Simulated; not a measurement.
# HfSi2: spectral function in the small cell's zone, part 3 of 3

Aim: the bands of HfSi2 unfolded onto the small cell's zone, to see what the superstructure does to them.

DFT, PBE, plane-wave PAW, default files, scalar-relativistic (the session's first sound run).

So far. Step 2 (Unfolding onto the small cell): The DOS rests on a finite mesh, so a small value at the Fermi level is uncertain. At the Fermi level the DOS is 1.19 states/eV a cell, and on the broadened curves Hf 5d holds 54 % of the total there.

## (4) Other settings

This step: DFT, PBE, plane-wave PAW, default files, scalar-relativistic; changed: hamiltonian.hubbard = {"sites": [{"species": "Hf", "l": "d", "u_eff": 1.0}], "double_counting": "amf"}, scf.occupations.method = "cold", accuracy = "high".

Some settings are changed to see whether the read-outs move.

input.yaml

```yaml
crystal:
  lattice:
    - [1.836, -7.285, 0.0]
    - [1.836, 7.285, 0.0]
    - [0.0, 0.0, 3.641]
  atoms:
    - { symbol: Hf, position: [0.106, 0.894, 0.25] }
    - { symbol: Hf, position: [0.894, 0.106, 0.75] }
    - { symbol: Si, position: [0.75, 0.25, 0.25] }
    - { symbol: Si, position: [0.25, 0.75, 0.75] }
    - { symbol: Si, position: [0.441, 0.559, 0.25] }
    - { symbol: Si, position: [0.559, 0.441, 0.75] }
kpoints:
  mp_grid: { grid: [10, 10, 10] }
scf:
  occupations: { method: cold, width: 0.05 }
  n_extra_bands: 10
hamiltonian:
  xc: pbe
  pseudopotentials: { kind: paw }
  hubbard: { sites: [{ species: Hf, l: d, u_eff: 1.0 }], double_counting: amf }
output:
  forces: true
  stress: true
  eigenstates:
    kpoints:
      - [0.0, 0.0, 0.0]
      - [-0.375, 0.375, 0.0]
      - [0.25, -0.25, 0.0]
      - [-0.125, 0.125, 0.0]
      - [0.5, -0.5, 0.0]
      - [-0.446456, -0.446456, 0.0]
      # [... 12 more points ...]
      - [-0.446456, -0.446456, 0.5]
      - [0.5, -0.5, 0.5]
    e_range: [-9.0, 4.0]
    unfold: { supercell_matrix: [[2, -1, 0], [-1, 2, 0], [0, 0, 1]] }
accuracy: high
```

The run is started by

```console
> dft run input.yaml --threads 2 --pin off --max-ram 6144MiB --backend cpu --events-out ev --progress --plain --runs-dir out
```

Numbers of over 12 decimals in the logs are rounded to 6 here.

What it wrote:

```text
[...]
Hf: projections on atomic orbitals take those of the free atom [Kr 4d10] 4f14 5s2 5p6 5d2 6s2, of charge +0.00 (hamiltonian.pseudopotentials.projection_atoms); the dataset's partial waves leave at most 4.9e-5 of an orbital's norm unspanned inside its sphere
Si: projections on atomic orbitals take those of the free atom [Ne] 3s2 3p2, of charge +0.00 (hamiltonian.pseudopotentials.projection_atoms); the dataset's partial waves leave at most 6.1e-8 of an orbital's norm unspanned inside its sphere
[...]
Crystal: 6 atoms, lattice volume = 97.399 Å³
Basis set: ecut = 420 eV, 1915 PW (Γ), FFT grids on a1+a2, a2, a3, exchange–correlation on 60×120×60 points (8 copies of the dense FFT grid, shifted against one another)
Bands: 44, of which v1, the nominal top of the filled ones, is band 34 counted from 1 (33 counted from 0)
Symmetry: 8 space group operations
[...]
k-points: 186 of 1000
[...]
iter 1 solved again at ethr=2.58e-3 eV; its pass at ethr=3.10e-3 eV (dr2=1.75e0 eV) is discarded
[...]
SCF iter  11: F=-33989.296655 eV  HF=-33989.296655 eV  |F-HF|=3.64e-11  |Δ(HF+E_count)|=  5.82e-11  S|Δr|=    0.00e0  Δρ=1.75e-7  dr2=4.96e-11  ethr=1.00e-12  ⟨swp⟩=4.2  Hψ=27934  notcnv=0
SCF 1 converged in 11 iterations: F = -33989.296655 eV  dr2 = 4.96e-11
[...]
SCF converged after 11 iterations
Stability not checked: this state was not tested for a lower state beside it, because cold or Methfessel-Paxton smearing, or corrected tetrahedra, fill the levels in a way that the test cannot read (fill_not_monotonic; see scf.lower_state_search)
Free energy (F): -33989.296655 eV
[...]
Internal energy: -33989.296751 eV  (E = F + TS)
E sigma→0 (E₀):  -33989.296687 eV
Entropy (-TS):   0.000096 eV (0.016 meV/atom)
Fermi energy:    15.647017 eV
Step filling:    the computed levels leave a gap of 0.0027 eV = 0.1 smearing widths at the electron count; against every level under it full and every level over it empty, smearing changes F+E_penalty+E_count by -0.237 meV and its σ→0 estimate by -0.269 meV
[...]
DFT+U double counting: amf (around mean field; hamiltonian.hubbard.double_counting)
--- Forces (eV/Å), atoms counted from 1 ---
  atom   1  Hf     0.00000000     0.17512352     0.00000000
  atom   2  Hf     0.00000000    -0.17512352     0.00000000
  atom   3  Si     0.00000000     0.05410482     0.00000000
  atom   4  Si     0.00000000    -0.05410482     0.00000000
  atom   5  Si     0.00000000    -0.63153054     0.00000000
  atom   6  Si     0.00000000     0.63153054     0.00000000
  max |Σ_I F_I| component: 0.00e0 eV/Å
--- Stress (GPa, compression-positive) ---
        1.997061       0.000000       0.000000
        0.000000      -0.379016       0.000000
        0.000000       0.000000       1.796752
  P = ⅓ Tr σ = 1.1383 GPa (11.383 kbar)
--- Band table (eV; the first three rows and the last of 186) ---
  k-point 0: bands = [... 30 lower, 13.0990, 13.3875, 13.4021, 15.8162, 16.7338, 16.9221, 17.2861, 17.3781, ... 6 higher]
  k-point 1: bands = [... 30 lower, 13.2009, 13.3833, 13.8884, 16.1898, 16.2578, 16.7060, 16.7645, 17.2930, ... 6 higher]
  k-point 2: bands = [... 30 lower, 13.3111, 13.4091, 14.5394, 15.3578, 15.9949, 16.3409, 16.9398, 17.0365, ... 6 higher]
  k-point 185: bands = [... 30 lower, 13.2704, 13.2704, 14.7052, 14.7052, 15.6662, 15.6662, 18.2115, 18.2115, ... 6 higher]
Occupation matrices written to <dir>
```

It took 44 s on 2 threads of Arm Neoverse V1, shared host; peak memory 1.3 GiB; 88 s of CPU time.

Numbers from this step:

```
free energy : -33989.2967 eV
pressure    : 1.138 GPa
```

A(k,E), total over k along the path and E. Zero: Fermi level.

Ten even steps from '0' (0.01 eV⁻¹) to '9' (2.59 eV⁻¹), each cell a mean:
```
00011311203032405532224
55344222110511311000011
64745222421623270005500
24576200314211110230000
10012722140173200000040
21111288021223442000003
00000022401001270000002
00000200100003300000001
01001000121010004000000
12424100022110001000011
54353322015532100552246
34642333265321003017753
22143022440200000269987
10010000100100000226677
00000300100020000201101
00003200100010001100000
00001244201000010040000
00000033100002000000000
00000133010001000000000
00003200000000000000000
00000000000001000230000
00030000200000400110000
```
Columns: k along the path (Å⁻¹) from 0 to 5.58 (not evenly spaced); rows upwards: E (eV) from -8.7 to 3.25.

Peaks of A(k,E) at the labelled points: for each region the eleven nearest the zero at most, each over 6 % of that point's highest, and the highest may be left out; weight and spread sum the levels within three half widths or 0.3 eV, so near peaks share levels. Peaks of the spectral function, the first 40 of 70 rows:

| point | weight on | E (eV) | A (1/eV) | weight near the peak | rms spread of levels (eV) |
| --- | --- | --- | --- | --- | --- |
| Γ | total | -3.76 | 1.872 | 0.575 | 0 |
| Γ | total | -3.04 | 1.407 | 0.48 | 0.069 |
| Γ | total | -2.58 | 0.97 | 0.248 | 0.049 |
| Γ | total | -2.26 | 3.317 | 1.119 | 0.084 |
| Γ | total | 0.16 | 1.23 | 0.377 | 0 |
| Γ | total | 1.1 | 0.972 | 0.339 | 0.081 |
| Γ | total | 1.74 | 1.868 | 1.057 | 0.108 |
| Γ | total | 1.92 | 2.41 | 1.509 | 0.196 |
| Γ | total | 2.2 | 1.922 | 1.234 | 0.195 |
| Γ | total | 2.54 | 2.031 | 0.688 | 0.052 |
| Y | total | -3.62 | 1.877 | 0.57 | 0 |
| Y | total | -3.2 | 0.687 | 0.146 | 0 |
| Y | total | -2.86 | 1.059 | 0.304 | 0.042 |
| Y | total | -2.46 | 1.448 | 0.402 | 0 |
| Y | total | -1.94 | 2.154 | 0.637 | 0 |
| Y | total | -1.62 | 0.835 | 0.191 | 0 |
| Y | total | 0.48 | 1.279 | 0.371 | 0 |
| Y | total | 1.16 | 2.691 | 0.857 | 0.06 |
| Y | total | 1.5 | 2.06 | 0.621 | 0.058 |
| Y | total | 2.16 | 3.174 | 1.347 | 0.108 |
| Y | total | 3 | 0.744 | 0.206 | 0 |
| C_0 | total | -3.34 | 1.411 | 0.423 | 0 |
| C_0 | total | -2.78 | 1.566 | 0.702 | 0.125 |
| C_0 | total | -2.54 | 0.876 | 0.586 | 0.113 |
| C_0 | total | -1.84 | 0.494 | 0.138 | 0 |
| C_0 | total | -0.3 | 0.742 | 0.158 | 0 |
| C_0 | total | 0.1 | 2.968 | 1.513 | 0.101 |
| C_0 | total | 0.28 | 2.865 | 1.513 | 0.101 |
| C_0 | total | 0.72 | 1.311 | 0.348 | 0 |
| C_0 | total | 2.04 | 1.532 | 0.445 | 0 |
| C_0 | total | 2.44 | 1.488 | 0.43 | 0 |
| C_0 | total | 3.14 | 0.594 | 0.135 | 0 |
| SIGMA_0 | total | -3.34 | 1.411 | 0.423 | 0 |
| SIGMA_0 | total | -2.78 | 1.566 | 0.702 | 0.125 |
| SIGMA_0 | total | -2.54 | 0.876 | 0.586 | 0.113 |
| SIGMA_0 | total | -1.84 | 0.494 | 0.138 | 0 |
| SIGMA_0 | total | -0.3 | 0.742 | 0.158 | 0 |
| SIGMA_0 | total | 0.1 | 2.968 | 1.513 | 0.101 |
| SIGMA_0 | total | 0.28 | 2.865 | 1.513 | 0.101 |
| SIGMA_0 | total | 0.72 | 1.311 | 0.348 | 0 |

Levels are drawn here with a half width of 0.1 eV, so heights of A(k,E) don't compare between steps with other widths.

## (5) Summary of results

* least gap of the main run, on its meshes and path: under 0.05 eV or none
* weight of the stored levels near the edges (6 eV each way at most) held by levels of under half a state: 53 %, in 9.3 levels a point
* strongest listed peak within 13 eV of the zero, at 1486.7 eV: 11.9 eV binding, mostly Hf 4f
* strongest listed peak within 13 eV of the zero, at 21.2 eV: 2.2 eV binding, mostly Hf 5d
* Hf 5d centre of the filled part: -3.59 eV (3.5 states an atom)

In words: In HfSi2, 20 % of the unfolded weight of the stored levels near the edges (6 eV each way at most) lies in levels of weight 0.8 or more, which follow one band of the small cell, and 53 % in levels under 0.5; close or degenerate levels can share a band's weight without a visible splitting, and the cell has no clear gap on its mesh. At 21.2 eV the valence spectrum has its highest listed peak within 10.5 eV at 2.2 eV (Hf 5d). At 1486.7 eV the valence spectrum has its highest listed peak within 13 eV at 11.9 eV (Hf 4f). The shell named is the one with most of the intensity, cross sections included, not always the one with most states there. Semilocal functionals put filled localised shells such as Hf 4f too near the top of the filled states. The cell isn't relaxed at this level (forces up to 0.66 eV/Å). The small cell is a construct: the lattice that results if the sites told apart by the superstructure are taken as alike. No such crystal need exist. Point labels of the unfolded spectra are those of the small cell's ideal zone; band tables of other cells use their own zones, and a strained cell shifts the points a little. In an ordered cell, fractional weights come from the new period, which folds the small cell's bands onto each other and mixes them.

[Logs are printed without paths, hosts, clocks, repeated set-up lines and the standing remarks that a program may print on its own settings, such as how far it seeks lower states.]

[Hosts, paths, dates, database ids (printed as entryN), source tags and the programs' standing remarks are cut or masked in the printed files.]

[Maps of the electrostatic potential energy from the program leave out the sawtooth potential of an applied field or a dipole correction, so their vacuum need not be flat; work functions include it.]
